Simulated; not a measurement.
## NbC (Niobocarbide, Fm-3m): relaxing the cell for a phonon run

Task: relax NbC (Niobocarbide, Fm-3m) tightly.

Program: an electronic-structure code. Level of theory: DFT PBEsol, scalar-relativistic, plane waves, PAW; PAW set soft_1. Results are calculated unless marked as measured.

This is a report of a sequence of runs, with most program output left out.

## 1. The starting structure

The structure is cubic, space group Fm-3m (No. 225). The conventional cell has a = 4.469 Å, b = 4.469 Å, c = 4.469 Å, α = 90.00°, β = 90.00°, γ = 90.00°. Nb has 6 C at 2.23 Å nearest. Nearest to C lie 6 Nb at 2.23 Å. Farther neighbours are not listed.

## 2. Probe on a coarse mesh

First a cheap look: the gap decides the mesh and the occupations, the pressure tells how far the cell has to move.

The input, input.yaml:

```yaml
crystal:
  lattice:
    - [0.0, 2.23455, 2.23455]
    - [2.23455, 0.0, 2.23455]
    - [2.23455, 2.23455, 0.0]
  atoms:
    - { symbol: Nb, position: [0.0, 0.0, 0.0] }
    - { symbol: C, position: [0.5, 0.5, 0.5] }
kpoints:
  mp_grid: { grid: [8, 8, 8] }
hamiltonian:
  xc: pbesol
  pseudopotentials: { kind: paw, paw: { folder: soft_1 }, xc_functional: pbe }
scf:
  occupations: { method: gaussian, width: 0.1 }
output:
  forces: true
  stress: true
  eigenvalues: true
```

Run with:

```sh
dft run input.yaml --threads 4 --pin off --max-ram 10240MiB --backend cpu --events-out ev --progress --plain --runs-dir out
```

Elapsed: 7.5 s, on 4 threads of Intel Xeon Platinum 8488C (Sapphire Rapids), shared host; peak memory 0.39 GiB.

This step gave:

```
pressure          : -4.008 GPa
volume per atom   : 11.16 Å³
gap on the k-mesh : 0 eV
```

The coarse mesh shows no gap and a pressure of -4.0 GPa.

## 3. Relaxation

The cell and atoms are relaxed, since residual forces and stress would shift the frequencies.

input.yaml: that of step 2 with these lines changed.

```diff
@@ -9,3 +9,3 @@
 kpoints:
-  mp_grid: { grid: [8, 8, 8] }
+  mp_grid: { grid: [16, 16, 16] }
 hamiltonian:
@@ -19 +19,6 @@
   eigenvalues: true
+relax:
+  adjacent_minimum: "off"
+  f_tol: 0.005
+  max_steps: 80
+  cell: { stress_tol: 0.05 }
```

The job ended after 5.3 s (4 threads; peak memory 0.45 GiB; 18 s of CPU time).

Step by step:

```
step  energy less that of the first step (eV)  largest force component (eV/Å)  pressure (GPa)  volume (Å³)
   1                                   0.0000                          0.0000           -4.03        22.32
   2                                  -0.0030                          0.0000            2.20        21.88
   3                                  -0.0039                          0.0000           -0.04        22.03
  4*                                  -0.0036                          0.0000           -0.06        22.03
   5                                  -0.0037                          0.0000            0.00        22.03
  6*                                  -0.0036                          0.0000            0.00        22.03
```

Relaxation steps marked * repeat the geometry before them on a plane-wave basis chosen anew for their cell, so energy and pressure can jump there.

Forces are held to the 48 operations that the run works with; a distortion that breaks them can't arise in this run.

```
conventional cell, symmetrised  before  after  change
                         a (Å)   4.469  4.450  -0.4 %
                         b (Å)   4.469  4.450  -0.4 %
                         c (Å)   4.469  4.450  -0.4 %
              volume (Å³/atom)   11.16  11.01  -1.3 %
```

Final coordinates:

```xyz
2
Lattice="0.0000 2.2249 2.2249 2.2249 0.0000 2.2249 2.2249 2.2249 0.0000" Properties=species:S:1:pos:R:3 pbc="T T T"
Nb    0.0000    0.0000    0.0000
C     2.2249    2.2249    2.2249
```

This step gave:

| Property | Result |
| --- | --- |
| pressure | -7.86e-4 GPa |
| volume per atom | 11.01 Å³ |

In this step the volume went from 11.16 to 11.01 Å³/atom.

## 4. Relaxing to small forces for the phonons

Phonons need a cell at rest on their own settings, so the relaxation is repeated with tight tolerances on forces and stress on the k mesh and occupations of the first response run.

input.yaml, the sections that differ from step 3:

```yaml
crystal:
  lattice:
    - [0.0, 2.2249334338, 2.2249334338]
    - [2.2249334338, 0.0, 2.2249334338]
    - [2.2249334338, 2.2249334338, 0.0]
  atoms:
    - { symbol: Nb, position: [0.0, 0.0, 0.0] }
    - { symbol: C, position: [0.5, 0.5, 0.5] }
scf:
  occupations: { method: methfessel_paxton, width: 0.2 }
relax:
  adjacent_minimum: "off"
  f_tol: 0.001
  max_steps: 60
  cell: { stress_tol: 0.01 }
# kpoints, hamiltonian, output: as in step 3
```

Wall time 4.1 s (4 threads); peak memory 0.47 GiB; 13 s of CPU time.

Little changed from the start: no atom moved by 0.005 Å and no cell edge by 0.1 %.

This step gave:

```yaml
pressure: 0.007226 GPa
```

The forces vanish by symmetry and the pressure is 0.007 GPa, within the tolerances set. The cell now holds 11.01 Å³/atom.

## 5. Outcome

| Quantity | Value |
| --- | --- |
| space group after relaxation (within 0.01 Å) | Fm-3m |
| lattice constant a | 4.450 Å |
| lattice constant b | 4.450 Å |
| lattice constant c | 4.450 Å |
| volume per atom | 11.0 Å³ |

In words: The forces vanish by symmetry and the pressure is 0.007 GPa, within the tolerances set. The cell now holds 11.01 Å³/atom. The relaxation keeps the symmetry of its start, so it says nothing on stability against lower symmetry. The runs are without spin polarisation, although the cell has an odd electron count. The PAW files were made for PBE and serve the other functionals too.

[Logs are printed without paths, hosts, clocks, repeated set-up lines and the standing remarks that a program may print on its own settings, such as how far it seeks lower states.]

[Hosts, paths, dates, database ids (printed as entryN), source tags and the programs' standing remarks are cut or masked in the printed files.]
